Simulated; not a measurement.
## HfO2 (P2_1/c): O_i (6-fold void), q = −2

How does the lattice of HfO2 (P2_1/c) respond to O_i (6-fold void) at charge −2, and which states lie at the filling edge? The model is a cell of 96 host atoms with 1 O put in.

Main program and level: unnamed code; plane-wave PAW DFT, r2SCAN and PBEsol; relaxation and single points of a defect supercell at fixed charge in a uniform background.

Most raw output is cut from this account.

### 1. The structure

The cell holds 97 atoms: 32 Hf and 65 O. Its edges and angles: a = 10.229 Å, b = 10.363 Å, c = 10.593 Å, α = 90.0°, β = 99.5°, γ = 90.0°. It derives from HfO2 (space group P2_1/c). Nearest the centre at fractional (0.435, 0.235, 0.483): O97 at 0.00 Å, O11 at 2.00 Å, Hf15 at 2.02 Å, O19 at 2.02 Å, O60 at 2.04 Å, O22 at 2.13 Å, O69 at 2.21 Å, O5 at 2.58 Å. The cell carries charge −2.

The host's dielectric constants go in as inputs: principal values (4.69, 5.07, 5.10) for the electrons alone, principal values (14.94, 18.84, 20.97) with the ions, from a response run on this crystal (DFPT, PBEsol) at that run's own cell.

The cell's shortest repeat is 10.2 Å.

### 2. Relaxation, r2SCAN

Each atom starts 0.05 Å or so off its site in a random direction. Forces are taken at one point at (¼, ¼, ¼). The cell holds 2 electrons more than the neutral one, with a uniform background that keeps it neutral on the whole.

Contents of qm2.relax/input.yaml:

```yaml
crystal:
  lattice:
    - [5.1147261, 0.0, 0.00439019]
    - [0.0, 5.18131446, 0.0]
    - [-0.87521973, 0.0, 5.22383692]
  atoms:
    - { symbol: Hf, position: [0.27617736, 0.45817268, 0.70826145] }
    - { symbol: Hf, position: [0.72382264, 0.95817268, 0.79173855] }
    - { symbol: Hf, position: [0.72382264, 0.54182732, 0.29173855] }
    - { symbol: Hf, position: [0.27617736, 0.04182732, 0.20826145] }
    - { symbol: O, position: [0.44799702, 0.74237159, 0.97842199] }
    - { symbol: O, position: [0.55200298, 0.24237159, 0.52157801] }
    - { symbol: O, position: [0.55200298, 0.25762841, 0.02157801] }
    - { symbol: O, position: [0.44799702, 0.75762841, 0.47842199] }
    - { symbol: O, position: [0.06994267, 0.3334755, 0.34426316] }
    - { symbol: O, position: [0.93005733, 0.8334755, 0.15573684] }
    - { symbol: O, position: [0.93005733, 0.6665245, 0.65573684] }
    - { symbol: O, position: [0.06994267, 0.1665245, 0.84426316] }
  supercell: [2, 2, 2]
  defects:
    - { interstitial: { symbol: O, position: [0.434648, 0.235182, 0.483403] } }
total_charge: -2
basis:
  ecutwfc: 500
  xc_grid: 2
hamiltonian:
  xc: r2scan
  pseudopotentials: { kind: paw, paw: { folder: soft_1 } }
kpoints:
  mp_grid: { grid: [1, 1, 1], shift: [0.25, 0.25, 0.25] }
scf:
  occupations: { method: fixed }
  max_iter: 100
output:
  forces: true
  charged_corrections:
    epsilon: [[5.04, 0.0, 0.14], [0.0, 5.07, 0.0], [0.14, 0.0, 4.75]]
    static_epsilon: [[20.65, 0.0, 1.35], [0.0, 18.84, 0.0], [1.35, 0.0, 15.26]]
relax:
  f_tol: 0.02
  max_steps: 80
  random_displacement: { amplitude: 0.05, seed: 5896 }
checkpoint:
  write: "../qm2.relax.run"
  compress: false
  write_wavefunctions: true
  write_every: 100000
```

Command:

```console
$ dft run input.yaml --threads 5 --pin off --max-ram 37683MiB --backend cuda --events-out ev --progress --plain --runs-dir out
```

It took 21 s on 1 × NVIDIA H100 80GB HBM3 with 5 threads of AMD EPYC 7R13 (Zen 3), shared host; peak memory 2.7 GiB; 33 s of CPU time.

Relaxation path:

```csv
step,energy less that of the first step (eV),largest force component (eV/Å)
1,0.0000,5.0631
2,-6.3691,2.7292
3,-8.5420,1.4938
4,-9.5237,1.0626
5,-10.1166,0.4985
6,-10.2214,0.1250
7,-10.2263,0.0601
8,-10.2275,0.0084
```

The atoms that moved most (Å, from the sites as typed, ahead of the random displacement, the mean shift of all atoms taken out):

| atom | dx | dy | dz | length |
| --- | --- | --- | --- | --- |
| O11 | 0.343 | 0.664 | -0.600 | 0.958 |
| O97 | 0.162 | 0.468 | -0.368 | 0.617 |
| O22 | -0.154 | 0.339 | 0.275 | 0.463 |
| O10 | 0.110 | -0.208 | -0.351 | 0.423 |
| Hf49 | -0.326 | 0.147 | 0.080 | 0.366 |
| O60 | 0.121 | -0.210 | -0.069 | 0.252 |
| Hf15 | 0.145 | -0.002 | -0.174 | 0.226 |
| O93 | 0.073 | 0.152 | 0.021 | 0.170 |

The largest force component ends at 0.0084 eV/Å, within the tolerance of 0.02 eV/Å. The energy fell by 10.23 eV, counted from the randomly displaced start.

Neighbours of O97 at the end:

```
atom  distance (Å)
Hf49         2.067
 Hf2         2.118
Hf15         2.163
 O11         2.345
 O22         2.400
 O60         2.527
 O19         2.582
  O5         2.601
```

### 3. Levels and charges at this geometry

The relaxed structure is kept and the sampling changed to a 2×2×2 shifted mesh. This run also reports how far each state near the gap is spread.

The sampling is now a 2×2×2 shifted mesh.

Contents of qm2.point/input.yaml:

```yaml
crystal:
  checkpoint: "../qm2.relax.run"
  host: checkpoint
total_charge: -2
basis:
  ecutwfc: 500
  xc_grid: 2
hamiltonian:
  xc: r2scan
  pseudopotentials: { kind: paw, paw: { folder: soft_1 } }
kpoints:
  mp_grid: { grid: [2, 2, 2], shift: [0.5, 0.5, 0.5] }
scf:
  occupations: { method: fermi_dirac, width: 0.01 }
  max_iter: 100
output:
  forces: true
  eigenvalues: true
  charged_corrections:
    epsilon: [[5.04, 0.0, 0.14], [0.0, 5.07, 0.0], [0.14, 0.0, 4.75]]
    static_epsilon: [[20.65, 0.0, 1.35], [0.0, 18.84, 0.0], [1.35, 0.0, 15.26]]
    defect_position: [0.434648, 0.235182, 0.483403]
  eigenstates: { localisation: true }
  populations: true
checkpoint:
  read: "../qm2.relax.run"
  write: "../qm2.point.run"
  compress: false
  write_wavefunctions: false
  write_every: 100000
```

It took 18 s on 1 × NVIDIA H100 80GB HBM3 with 5 threads; peak memory 4 GiB.

Under r2SCAN at a 2×2×2 shifted mesh the largest force component on this structure is 0.01 eV/Å.

From eigenstates.tsv, first k-point; energies on the run's zero. The participation number counts the atoms that a state is spread over, of 97; bands count from 0.

| spin | band | energy (eV) | occupation | participation | largest share on | share |
| --- | --- | --- | --- | --- | --- | --- |
| both | 606 | 12.361 | 2.00 | 46.6 | O12 | 0.04 |
| both | 607 | 12.437 | 2.00 | 19.9 | O60 | 0.14 |
| both | 608 | 12.473 | 2.00 | 22.8 | O23 | 0.11 |
| both | 609 | 12.604 | 2.00 | 21.5 | O12 | 0.08 |
| both | 610 | 13.010 | 2.00 | 6.0 | O11 | 0.29 |
| both | 611 | 13.131 | 2.00 | 5.8 | O97 | 0.34 |
| both | 612 | 17.452 | 0.00 | 53.8 | Hf86 | 0.04 |
| both | 613 | 17.552 | 0.00 | 58.6 | Hf25 | 0.04 |
| both | 614 | 17.677 | 0.00 | 37.3 | Hf3 | 0.10 |
| both | 615 | 17.721 | 0.00 | 54.9 | Hf3 | 0.06 |
| both | 616 | 17.813 | 0.00 | 49.9 | Hf52 | 0.05 |

Under r2SCAN at the first k-point of a 2×2×2 shifted mesh, the highest filled state is spread over 6 of 97 atoms, and the lowest empty one, 4.32 eV above it, is spread over 54 of 97 atoms.

Löwdin populations of the atoms near the centre, and their excess over far atoms of the same element, which can also hold differences between inequivalent host sites (the log counts sites from 0):

```
atom  distance from the centre (Å)  electrons  excess
 O97                          0.62      6.692  -0.020
Hf15                          1.80     24.535   0.021
 O19                          2.10      6.711  -0.001
 O69                          2.25      6.677  -0.035
 O60                          2.29      6.685  -0.027
Hf49                          2.35     24.512  -0.002
 O22                          2.56      6.685  -0.027
 Hf2                          2.63     24.532   0.019
```

### 4. Single point, PBEsol

PBEsol on the same structure is run to see how far the result rests on the functional, though not on the errors that semilocal functionals share; the sampling changes too, to one point at (¼, ¼, ¼), so differences hold both changes. This run also reports how far each state near the gap is spread.

The sampling is now one point at (¼, ¼, ¼).

Contents of qm2.pbesol/input.yaml:

```yaml
crystal:
  checkpoint: "../qm2.relax.run"
  host: checkpoint
total_charge: -2
basis:
  ecutwfc: 420
  xc_grid: 2
hamiltonian:
  xc: pbesol
  pseudopotentials: { kind: paw, paw: { folder: soft_1 }, xc_functional: pbe }
kpoints:
  mp_grid: { grid: [1, 1, 1], shift: [0.25, 0.25, 0.25] }
scf:
  occupations: { method: fermi_dirac, width: 0.01 }
  max_iter: 100
output:
  forces: true
  eigenvalues: true
  charged_corrections:
    epsilon: [[5.04, 0.0, 0.14], [0.0, 5.07, 0.0], [0.14, 0.0, 4.75]]
    static_epsilon: [[20.65, 0.0, 1.35], [0.0, 18.84, 0.0], [1.35, 0.0, 15.26]]
    defect_position: [0.434648, 0.235182, 0.483403]
  eigenstates: { localisation: true }
  populations: true
checkpoint:
  write: "../qm2.pbesol.run"
  compress: false
  write_wavefunctions: false
  write_every: 100000
```

Wall time 8.1 s (1 × NVIDIA H100 80GB HBM3 with 5 threads); peak memory 1.6 GiB; 16 s of CPU time.

Under PBEsol at one point at (¼, ¼, ¼) the largest force component on this structure is 0.09 eV/Å.

Under PBEsol at one point at (¼, ¼, ¼), the highest filled state is spread over 6 of 97 atoms, and the lowest empty one, 3.77 eV above it, is spread over 54 of 97 atoms.

From the caveats of place-levels on the r2SCAN run of this state at a 2×2×2 shifted mesh, each cut to its opening words:

- charge −2: it parts from the run at its places by a charge that spreads by about 3 Å along one vector (1.7 Å or more is wide), by its potential at epsilon [[5.04, 0, [...]
- charge −2: its alignment with the host at atomic sites is doubtful: the mean over the far sites moves by -0.0580 eV from their farther parts to their nearer, more than [...]

### 5. Summary of results

- charge: −2
- total moment: none, the run has no spin polarisation
- energy gained in the first finished relaxation of this state as set up: 10.23 eV, from the start as set up
- largest displacement from the places given at the start (r2SCAN): 0.96 Å
- neighbours of O97 (r2SCAN): Hf 2.07, Hf 2.12, Hf 2.16, O 2.35, O 2.40, O 2.53, O 2.58 Å
- highest filled state at the first k-point (r2SCAN, 2×2×2 shifted mesh): spread over 6 of 97 atoms
- lowest empty state at the first k-point (r2SCAN, 2×2×2 shifted mesh): 4.32 eV above it, spread over 54 of 97 atoms
- highest filled state at the first k-point (PBEsol, one point at (¼, ¼, ¼)): spread over 6 of 97 atoms
- lowest empty state at the first k-point (PBEsol, one point at (¼, ¼, ¼)): 3.77 eV above it, spread over 54 of 97 atoms

In words: At charge −2 the cell relaxes by 10.23 eV from its start (a figure that depends in part on that start) in its first finished relaxation; after the last one (r2SCAN) atoms stand up to 0.96 Å from the places given at the start; at the first k-point (r2SCAN, 2×2×2 shifted mesh) the highest filled state is spread over 6 of 97 atoms and the lowest empty one lies 4.32 eV above it. place-levels (r2SCAN) holds charge −2 at 0 μB (lowest) and 2 μB (3.61 eV over the lowest), and puts (−1/−2) at 1.31 eV (no change of the lowest state) above the valence top, with a gap of 4.60 eV. The energy fell by 10.227 eV from the randomly displaced start; against the sites as typed, O11 ends farthest off, by 0.96 Å, once the mean shift is taken out. O97 ends 0.62 Å from where it was put, so the defect's name tells the start alone. Against a neutral run at the same places, place-levels reads the difference in charge as wide (2.96 Å where it is widest against the cell, wide from 1.75 Å); the carrier so read can be that of either run. Keep in mind (r2SCAN results): r2SCAN makes the gap too small and tends to spread out bound carriers; spin–orbit coupling, which can matter with heavy atoms, is left out.

[Logs are printed without paths, hosts, clocks, repeated set-up lines and the standing remarks that a program may print on its own settings, such as how far it seeks lower states.]

[Hosts, paths, dates, database ids (printed as entryN), source tags and the programs' standing remarks are cut or masked in the printed files.]

[A defect's name tells the site on which it was built; relaxed atoms can leave that site.]

[For some hosts the program warned that the k-mesh of the response run may be too coarse for force constants and the static dielectric constant; such warnings are not shown here.]
